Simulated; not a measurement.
# From LDA to G0W0: CdPS3 (C2/m)

How far does one-shot GW move the LDA gap of CdPS3 (C2/m)?

Main program and level: unnamed code; LDA, then G0W0 on it, plane waves, PAW.

## 1. Starting point

Symmetry: C2/m, No. 12, monoclinic system. The conventional cell has a = 6.254 Å, b = 10.831 Å, c = 7.085 Å, α = 90.00°, β = 106.54°, γ = 90.00°. Nearest to Cd lie 6 S at 2.74 Å. Nearest to P lie 3 S at 2.03 Å and 1 P at 2.24 Å. Nearest to S lie 1 P at 2.03 Å and 2 Cd at 2.74 Å. S has 1 P at 2.03 Å and 2 Cd at 2.74 Å nearest. Farther neighbours and most contacts between anions are not listed.

The start is a structure from the Materials Project.

The logs state that the PAW files were generated under PBE.

## 2. Relaxation

The structure is relaxed first.

This step: DFT, LDA, plane waves, PAW; PAW set soft_1.

input.yaml

```yaml
crystal:
  lattice:
    - [3.1267805114, -5.4155216988, 0.0]
    - [3.1267805114, 5.4155216988, 0.0]
    - [-2.0175180638, 0.0, 6.7914666401]
  atoms:
    - { symbol: Cd, position: [0.33301268, 0.66698732, 0.0] }
    - { symbol: Cd, position: [0.66698732, 0.33301268, 0.0] }
    - { symbol: P, position: [0.05312174, 0.05312174, 0.1647807] }
    - { symbol: P, position: [0.94687826, 0.94687826, 0.8352193] }
    - { symbol: S, position: [0.39090417, 0.08003226, 0.24892263] }
    - { symbol: S, position: [0.91996774, 0.60909583, 0.75107737] }
    - { symbol: S, position: [0.23149895, 0.23149895, 0.75238779] }
    - { symbol: S, position: [0.76850105, 0.76850105, 0.24761221] }
    - { symbol: S, position: [0.60909583, 0.91996774, 0.75107737] }
    - { symbol: S, position: [0.08003226, 0.39090417, 0.24892263] }
kpoints:
  mp_grid: { grid: [4, 4, 4] }
hamiltonian:
  xc: lda
  pseudopotentials: { kind: paw, paw: { folder: soft_1 }, xc_functional: pbe }
scf:
  occupations: { method: fermi_dirac, width: 0.02 }
relax:
  f_tol: 0.01
  max_steps: 80
  cell: {}
```

On the command line:

```bash
> dft run input.yaml --threads 24 --pin off --max-ram 82944MiB --backend cuda --events-out ev --progress --plain --runs-dir out --devices 1 --max-vram 78GiB
```

Numbers of over 12 decimals in the logs are rounded to 6 here.

Log:

```text
The last accepted step is kept in <dir> (removed where the run ends without a failure and the disk answers)
GPUs: using 1 of 1 available (devices: 1).
Engine: dft, aarch64-unknown-linux-gnu
Pseudopotentials: kind: paw
Pseudopotential: Cd, paw, valence charge 20, recommended cutoff 420 eV (normal), soft_1/Cd.paw
Pseudopotential: P, paw, valence charge 5, recommended cutoff 420 eV (normal), soft_1/P.paw
Pseudopotential: S, paw, valence charge 6, recommended cutoff 420 eV (normal), soft_1/S.paw
Functional definition: SPW92
  exchange = slater_x
  correlation = pw_c
[...]
Crystal: 10 atoms, lattice volume = 230.002 Å³
Basis set: ecut = 420 eV, 4511 PW (Γ)
Bands: 53, of which v1, the nominal top of the filled ones, is band 43 counted from 1 (42 counted from 0)
Symmetry: 4 space group operations
Space group: C2/m (ITA 12), of the structure as read, at distance tolerance 6.1e-5 Å
k-points: 24 of 64
Non-local potential: Cd, projectors of the file, l = 0: 3, l = 1: 2, l = 2: 2, l = 3: 1
Non-local potential: P, projectors of the file, l = 0: 2, l = 1: 2, l = 2: 1
Non-local potential: S, projectors of the file, l = 0: 2, l = 1: 2, l = 2: 1
PAW form: soft (Blöchl's): semilocal exchange-correlation on the pseudo side does not see the compensation charge
PAW frozen core: Cd, regenerated for the run's functional, and the local potential with it (the file was generated under x = pbe(κ = 0.804, μ = 0.219515), c = pbe(β = 0.066725))
PAW frozen core: P, regenerated for the run's functional, and the local potential with it (the file was generated under x = pbe(κ = 0.804, μ = 0.219515), c = pbe(β = 0.066725))
PAW frozen core: S, regenerated for the run's functional, and the local potential with it (the file was generated under x = pbe(κ = 0.804, μ = 0.219515), c = pbe(β = 0.066725))
PAW one-centre angular grid: Cd, 590 points (default); XC on 64 Gauss nodes
PAW one-centre angular grid: P, 110 points (default); XC on 64 Gauss nodes
PAW one-centre angular grid: S, 110 points (default); XC on 64 Gauss nodes
Initial density: superposition of atomic densities (chi_scale 0.1, normalization cell, long waves kept (reshape's long-wave potential 0.24 eV rms))
Initial wavefunctions: pseudopotential atomic-orbital guess
[...]
Functional: x = slater, c = lda
SCF iter   1: F=—  HF=-22911.083994 eV  |F-HF|=—  |Δ(HF+E_count)|=         —  Δρ=4.54e-2  dr2=6.99e0  ethr=3.10e-3  ⟨swp⟩=10.0  Hψ=6730  notcnv=0
preconditioner: auto → Resta (q_TF=auto, 2.316 Å⁻¹)  ε∞=4.5  [insulator: Δε(μ)=1.501 eV  Ē_g=10.977 eV  σ=0.020 eV  W_gap=1.00  n_scr=42 (ndim 8)  ℏωp=20.5 eV  f_vac=0.057  D(μ)=0.00/eV (n_scr^D=0)  ε∞_Penn≈4.5]
SCF iter   2: F=—  HF=-22909.214603 eV  |F-HF|=—  |Δ(HF+E_count)|=    1.87e0  Δρ=1.93e-2  dr2=9.99e-1  ethr=3.10e-3  ⟨swp⟩=3.0  Hψ=2789  notcnv=0  defer=24
[...]
SCF iter   9: F=-22908.917694 eV  HF=-22908.917694 eV  |F-HF|=7.34e-9  |Δ(HF+E_count)|=   1.97e-7  Δρ=2.44e-6  dr2=1.86e-8  ethr=1.16e-10  ⟨swp⟩=6.0  Hψ=5322  notcnv=0
SCF 1 converged in 9 iterations: F = -22908.917694 eV  dr2 = 1.86e-8
  greatest PAW one-centre occupation: 1.001 electrons in one spin orbital (limit 2), on the Cd atom at site 1 (counted from 0), in its partial waves of l = 0
relax step   1: F+E_penalty+E_count = -22908.91769390 eV  Δ(F+E_penalty+E_count) = +0.000e0 eV  max|allowed force component| = 2.633e-1 eV/Å  Δτ_max = 0.0000 Å  P = -2.506 GPa  Ω = 230.002 Å³  (9 SCF iters, dr2 threshold 1.00e-7 eV, accepted)
[...]
Crystal: 10 atoms, lattice volume = 200.445 Å³
Basis set: ecut = 420 eV, 3893 PW (Γ)
[...]
preconditioner: auto → Resta (q_TF=auto, 2.369 Å⁻¹)  ε∞=5.3  [insulator: Δε(μ)=2.068 eV  Ē_g=10.554 eV  σ=0.020 eV  W_gap=1.00  n_scr=42 (ndim 8)  ℏωp=21.9 eV  f_vac=0.018  D(μ)=0.00/eV (n_scr^D=0)  ε∞_Penn≈5.3]
[...]
SCF 2 converged in 7 iterations: F = -22908.975527 eV  dr2 = 4.65e-7
relax step   2: F+E_penalty+E_count = -22908.97552678 eV  Δ(F+E_penalty+E_count) = -5.783e-2 eV  max|allowed force component| = 2.437e-1 eV/Å  Δτ_max = 0.1269 Å  P = +2.501 GPa  Ω = 200.445 Å³  energy of the carried Pulay correction = +6.193e-3 eV  (7 SCF iters, dr2 threshold 1.00e-6 eV, accepted)
[...]
SCF 3 converged in 7 iterations: F = -22909.099131 eV  dr2 = 5.32e-7
[...]
SCF 4 converged in 5 iterations: F = -22909.107146 eV  dr2 = 6.19e-7
[...]
SCF 5 converged in 5 iterations: F = -22909.107763 eV  dr2 = 1.07e-7
[...]
SCF 6 converged in 5 iterations: F = -22909.107853 eV  dr2 = 7.59e-9
[...]
SCF 7 converged in 5 iterations: F = -22909.107890 eV  dr2 = 6.69e-9
[...]
SCF 8 converged in 5 iterations: F = -22909.107953 eV  dr2 = 2.82e-9
[...]
SCF 9 converged in 6 iterations: F = -22909.104114 eV  dr2 = 5.35e-11
[...]
SCF converged after 6 iterations
[...]
E_band       = -1031.496534
  E_kinetic    = 1663.803990
  E_local      = -10375.305428  (includes V_loc(G=0)·N_el)
  E_nonlocal   = 536.133252
  E_hartree    = 4677.564329
  E_xc         = -986.846069
  E_vxc        = -1014.965390  (∫ρ·V_xc dr)
  E_paw        = -12446.807322  (= ΣΔE_a)
  E_vpaw       = -1196.292000  (= ΣTr[D̂ρ^β])
  E_aug_tail   = 0.000545  (compensation charges beyond the density's cutoff)
  E_ewald      = -5980.334439
  E_core_change = 2.687028  (= ΣΔE_core)
  E_smearing   = -0.000000  (= −TS)
  E_closure    = -0.000000  (closes the sum)
  Σ components = -22909.104114   (vs F -22909.104114, Δ=0.00e0)
--- Forces (eV/Å), atoms counted from 1 ---
  atom   1  Cd     0.00000000     0.00208807     0.00000000
  atom   2  Cd     0.00000000    -0.00208807     0.00000000
  atom   3  P      0.00139946     0.00000000     0.00374943
  atom   4  P     -0.00139946     0.00000000    -0.00374943
  atom   5  S     -0.00172417    -0.00067614    -0.00039445
  atom   6  S      0.00172417    -0.00067614     0.00039445
  atom   7  S      0.00265098     0.00000000    -0.00021118
  atom   8  S     -0.00265098     0.00000000     0.00021118
  atom   9  S      0.00172417     0.00067614     0.00039445
  atom  10  S     -0.00172417     0.00067614    -0.00039445
  max |Σ_I F_I| component: 4.34e-19 eV/Å
--- Stress (GPa, compression-positive) ---
       -0.006295       0.000000      -0.004818
        0.000000      -0.010243       0.000000
       -0.004818       0.000000      -0.008409
  P = ⅓ Tr σ = -0.0083 GPa (-0.083 kbar)
--- Band table (eV; the first three rows and the last of 24) ---
  k-point 0: bands = [... 39 lower, 5.4905, 5.6025, 6.1205, 6.1805, 8.4394, 9.7653, 9.9478, 10.1791, ... 6 higher]
  k-point 1: bands = [... 39 lower, 5.4766, 5.4975, 6.1870, 6.2059, 8.7424, 9.7096, 10.1741, 10.1829, ... 6 higher]
  k-point 2: bands = [... 39 lower, 5.4255, 5.5255, 6.2473, 6.2497, 9.0719, 9.4506, 10.0915, 10.2936, ... 6 higher]
  k-point 23: bands = [... 39 lower, 5.1960, 5.7763, 6.1040, 6.2998, 9.5447, 9.6628, 10.0219, 10.1470, ... 6 higher]
--- Relaxed structure (8 steps of the walk, 8 accepted, 1 SCFs on fresh bases) ---
  F+E_penalty+E_count = -22909.10411420 eV   max|allowed force component| = 3.749e-3 eV/Å   (the final SCF, on the basis selected at the relaxed cell)
  cell:  # Å, volume = 207.3964 Å³
    - [3.056055, -5.294110, -0.0068003]
    - [3.056055, 5.294110, -0.0068003]
    - [-1.986654, 0, 6.413818]
  atoms:
    - { symbol: Cd, position: [0.332266, 0.667734, 0.0] }
    - { symbol: Cd, position: [0.667734, 0.332266, 0.0] }
    - { symbol: P, position: [0.056682, 0.056682, 0.173926] }
    - { symbol: P, position: [0.943318, 0.943318, 0.826074] }
    - { symbol: S, position: [0.403649, 0.085202, 0.262803] }
    - { symbol: S, position: [0.914798, 0.596351, 0.737197] }
    - { symbol: S, position: [0.234917, 0.234917, 0.740856] }
    - { symbol: S, position: [0.765083, 0.765083, 0.259144] }
    - { symbol: S, position: [0.596351, 0.914798, 0.737197] }
    - { symbol: S, position: [0.085202, 0.403649, 0.262803] }
```

It took 5.8 s on 1 × NVIDIA GB200 (shared by 2 runs) with 24 threads of Arm Neoverse V2, shared host; peak memory 1.1 GiB; 15 s of CPU time.

Step by step:

```
step  energy less that of the first step (eV)  largest force component (eV/Å)  pressure (GPa)  volume (Å³)
   1                                   0.0000                          0.2633           -2.51       230.00
   2                                  -0.0578                          0.2437            2.50       200.45
   3                                  -0.1814                          0.0327           -0.41       211.55
   4                                  -0.1895                          0.0313           -0.10       207.95
   5                                  -0.1901                          0.0120            0.01       207.33
   6                                  -0.1902                          0.0051            0.01       207.39
   7                                  -0.1902                          0.0119           -0.02       207.44
   8                                  -0.1903                          0.0037            0.00       207.40
   9                                  -0.1864                          0.0037           -0.01       207.40
```

The log counts 1 steps on a newly chosen plane-wave basis, not all of them marked here; energy and pressure can jump at such steps.

The run keeps the 4 symmetry operations that it works with, so distortions that break them were not tested.

```
     cell as run  before   after  change
           a (Å)   6.253   6.113  -2.2 %
           b (Å)   6.253   6.113  -2.2 %
           c (Å)   7.085   6.714  -5.2 %
           α (°)   98.19   98.57  +0.4 %
           β (°)   98.19   98.57  +0.4 %
           γ (°)  120.00  120.01  +0.0 %
volume (Å³/atom)   23.00   20.74  -9.8 %
```

The atoms that moved most (Å, as changes of fractional coordinates times the final cell):

```csv
atom,dx,dy,dz,length
S6,-0.027,-0.040,-0.089,0.101
S9,-0.027,0.040,-0.089,0.101
S5,0.027,-0.040,0.089,0.101
S10,0.027,0.040,0.089,0.101
S8,-0.044,0.000,0.074,0.086
S7,0.044,0.000,-0.074,0.086
P3,0.004,0.000,0.059,0.059
P4,-0.004,0.000,-0.059,0.059
```

Final coordinates:

```cif
data_structure
_symmetry_space_group_name_H-M 'P 1'
_symmetry_Int_Tables_number 1
_cell_length_a 6.1129
_cell_length_b 6.1129
_cell_length_c 6.7145
_cell_angle_alpha 98.568
_cell_angle_beta 98.568
_cell_angle_gamma 120.008
_cell_volume 207.40
loop_
_atom_site_label
_atom_site_type_symbol
_atom_site_fract_x
_atom_site_fract_y
_atom_site_fract_z
_atom_site_occupancy
Cd1 Cd 0.33227 0.66773 0.00000 1
Cd2 Cd 0.66773 0.33227 0.00000 1
P3 P 0.05668 0.05668 0.17393 1
P4 P 0.94332 0.94332 0.82607 1
S5 S 0.40365 0.08520 0.26280 1
S6 S 0.91480 0.59635 0.73720 1
S7 S 0.23492 0.23492 0.74086 1
S8 S 0.76508 0.76508 0.25914 1
S9 S 0.59635 0.91480 0.73720 1
S10 S 0.08520 0.40365 0.26280 1
```

The program's warnings for this run: band table not solved further.

## 3. Bands along the symmetry lines

Levels along a band path and on the mesh show where this functional puts the band edges.

input.yaml

```yaml
crystal:
  lattice:
    - [3.0560551965, -5.2941096503, -0.0068003025]
    - [3.0560551965, 5.2941096503, -0.0068003025]
    - [-1.9866538658, 0.0, 6.4138179339]
  atoms:
    - { symbol: Cd, position: [0.3322660722, 0.6677339278, 0.0] }
    - { symbol: Cd, position: [0.6677339278, 0.3322660722, 0.0] }
    - { symbol: P, position: [0.0566823479, 0.0566823479, 0.1739263278] }
    - { symbol: P, position: [0.9433176521, 0.9433176521, 0.8260736722] }
    - { symbol: S, position: [0.4036490254, 0.085201799, 0.2628025565] }
    - { symbol: S, position: [0.914798201, 0.5963509746, 0.7371974435] }
    - { symbol: S, position: [0.234917457, 0.234917457, 0.7408559568] }
    - { symbol: S, position: [0.765082543, 0.765082543, 0.2591440432] }
    - { symbol: S, position: [0.5963509746, 0.914798201, 0.7371974435] }
    - { symbol: S, position: [0.085201799, 0.4036490254, 0.2628025565] }
kpoints:
  mp_grid: { grid: [4, 4, 4] }
  band_path:
    path:
      - [[0.0, 0.0, 0.0], [-0.5, 0.5, 0.0], [-0.5, 0.5, 0.5], [0.0, 0.0, 0.5], [0.0, 0.0, 0.0]]
      - [[-0.5, 0.0, 0.5], [0.0, 0.0, 0.0], [-0.5, 0.0, 0.0]]
    npoints: 10
hamiltonian:
  xc: lda
  pseudopotentials: { kind: paw, paw: { folder: soft_1 }, xc_functional: pbe }
scf:
  occupations: { method: fermi_dirac, width: 0.02 }
  n_extra_bands: 7
output:
  eigenvalues: true
```

Log:

```text
[...]
GPUs: using 1 of 1 available (devices: 1).
[...]
device memory: the entry about to start is reckoned to put 3.4 GiB on a device that reports 180.6 GiB free (of which the cap on the GPU budget leaves the run 78.0 GiB)
GPU FFT provider: cuFFT
GPU libraries: cuBLAS 13.8.1, cuFFT 12.4.0, cuSOLVER 12.3.2
GPU matrix products: emulated (plane waves: as basis.precision tells), large ones in fixed point in workspaces of 1.00 GiB
Crystal: 10 atoms, lattice volume = 207.396 Å³
Basis set: ecut = 420 eV, 4025 PW (Γ)
Bands: 50, of which v1, the nominal top of the filled ones, is band 43 counted from 1 (42 counted from 0)
Symmetry: 4 space group operations
[...]
k-points: 24 of 64
[...]
GPU buffer pool allocated for 91125 grid points (all kernels)
GPU transforms: local potential and band sums: pruned to the plane-wave sphere, on 45×45×45
[...]
SCF iter   1: F=—  HF=-22911.365339 eV  |F-HF|=—  |Δ(HF+E_count)|=         —  Δρ=4.81e-2  dr2=7.33e0  ethr=3.10e-3  ⟨swp⟩=11.8  Hψ=6649  notcnv=0
[...]
SCF iter   9: F=-22909.104114 eV  HF=-22909.104114 eV  |F-HF|=5.40e-9  |Δ(HF+E_count)|=   7.83e-8  Δρ=1.69e-6  dr2=8.56e-9  ethr=1.16e-10  ⟨swp⟩=12.3  Hψ=4450  notcnv=0
SCF 1 converged in 9 iterations: F = -22909.104114 eV  dr2 = 8.56e-9
[...]
NSCF: frozen V_eff on 62 k-points, pencils in batches of 32, up to order 220
SCF converged after 9 iterations
Free energy (F): -22909.104114 eV
[...]
Internal energy: -22909.104114 eV  (E = F + TS)
E sigma→0 (E₀):  -22909.104114 eV
Fermi energy:    7.551249 eV
[...]
--- Band table (eV; the first three rows and the last of 24) ---
  k-point 0: bands = [... 39 lower, 5.4905, 5.6025, 6.1205, 6.1805, 8.4394, 9.7653, 9.9478, 10.1791, ... 3 higher]
  k-point 1: bands = [... 39 lower, 5.4766, 5.4975, 6.1870, 6.2059, 8.7424, 9.7096, 10.1741, 10.1829, ... 3 higher]
  k-point 2: bands = [... 39 lower, 5.4255, 5.5255, 6.2473, 6.2497, 9.0719, 9.4507, 10.0915, 10.2936, ... 3 higher]
  k-point 23: bands = [... 39 lower, 5.1960, 5.7763, 6.1040, 6.2998, 9.5448, 9.6628, 10.0219, 10.1470, ... 3 higher]
```

Elapsed: 3.2 s, on 1 × NVIDIA GB200 (shared by 2 runs) with 24 threads; peak memory 1 GiB; 2.9 s of CPU time.

This step gave:

* filled bands: 43
* gap: 1.777 eV
* valence top at: Y
* conduction bottom at: Γ
* least direct gap: 2.259 eV

Over mesh and path the gap is 1.777 eV, from k = (-0.500, 0.500, 0.000) to k = Γ. The least direct gap found is 2.259 eV, at k = Γ.

The electronic bands at the labelled points (eV, zero at the top of the highest nominally filled band):

```csv
point,band 40,band 41,band 42,band 43,band 44,band 45,band 46,band 47
Γ,-1.17,-1.06,-0.54,-0.48,1.78,3.10,3.28,3.52
halfway,-1.25,-0.93,-0.56,-0.49,2.63,3.03,3.21,3.44
Y,-1.14,-0.99,-0.29,0.00,2.34,2.88,3.16,3.25
halfway,-1.14,-1.01,-0.51,-0.19,2.57,3.08,3.21,3.39
M,-1.47,-0.89,-0.56,-0.36,2.88,3.00,3.36,3.48
halfway,-1.12,-0.96,-0.89,-0.45,2.86,3.15,3.36,3.57
A,-1.24,-1.14,-0.42,-0.41,2.41,2.79,3.43,3.63
halfway,-1.19,-1.17,-0.48,-0.46,2.08,3.05,3.51,3.52
Γ,-1.17,-1.06,-0.54,-0.48,1.78,3.10,3.28,3.52
jump to L2,-1.29,-1.00,-0.23,-0.16,2.46,2.79,3.20,3.25
halfway,-1.14,-1.04,-0.89,-0.44,2.69,3.05,3.25,3.51
Γ,-1.17,-1.06,-0.54,-0.48,1.78,3.10,3.28,3.52
halfway,-1.20,-0.94,-0.89,-0.61,2.75,3.22,3.40,3.55
V2,-1.13,-1.01,-0.73,-0.25,2.77,2.89,3.26,3.33
```

(Part 1 of 2 ends here.)

[Paths, hosts, dates, memory and timing lines, banners, echoed tables and standing remarks are left out of the program output.]

[Logs are printed without paths, hosts, clocks, repeated set-up lines and the standing remarks that a program may print on its own settings, such as how far it seeks lower states.]

[Runs of the session that timed out or met a known fault of the program may be left out.]

[Cells called generated may have been cut or substituted from an entry of the Crystallography Open Database or the Materials Project.]

[Hosts, paths, dates, database ids (printed as entryN), source tags and the programs' standing remarks are cut or masked in the printed files.]

[Where an RPA ε∞ is given, it is that of the G0W0 mesh and is not shown converged in it. Names of k-points follow the symmetry that the program found, which can be lower than the space group named. Band edges on a path are those of the sampled points; other points can move an edge, and change direct to indirect where valleys lie close.]

[Hybrid gaps are those of their k-mesh and are not shown converged in it.]
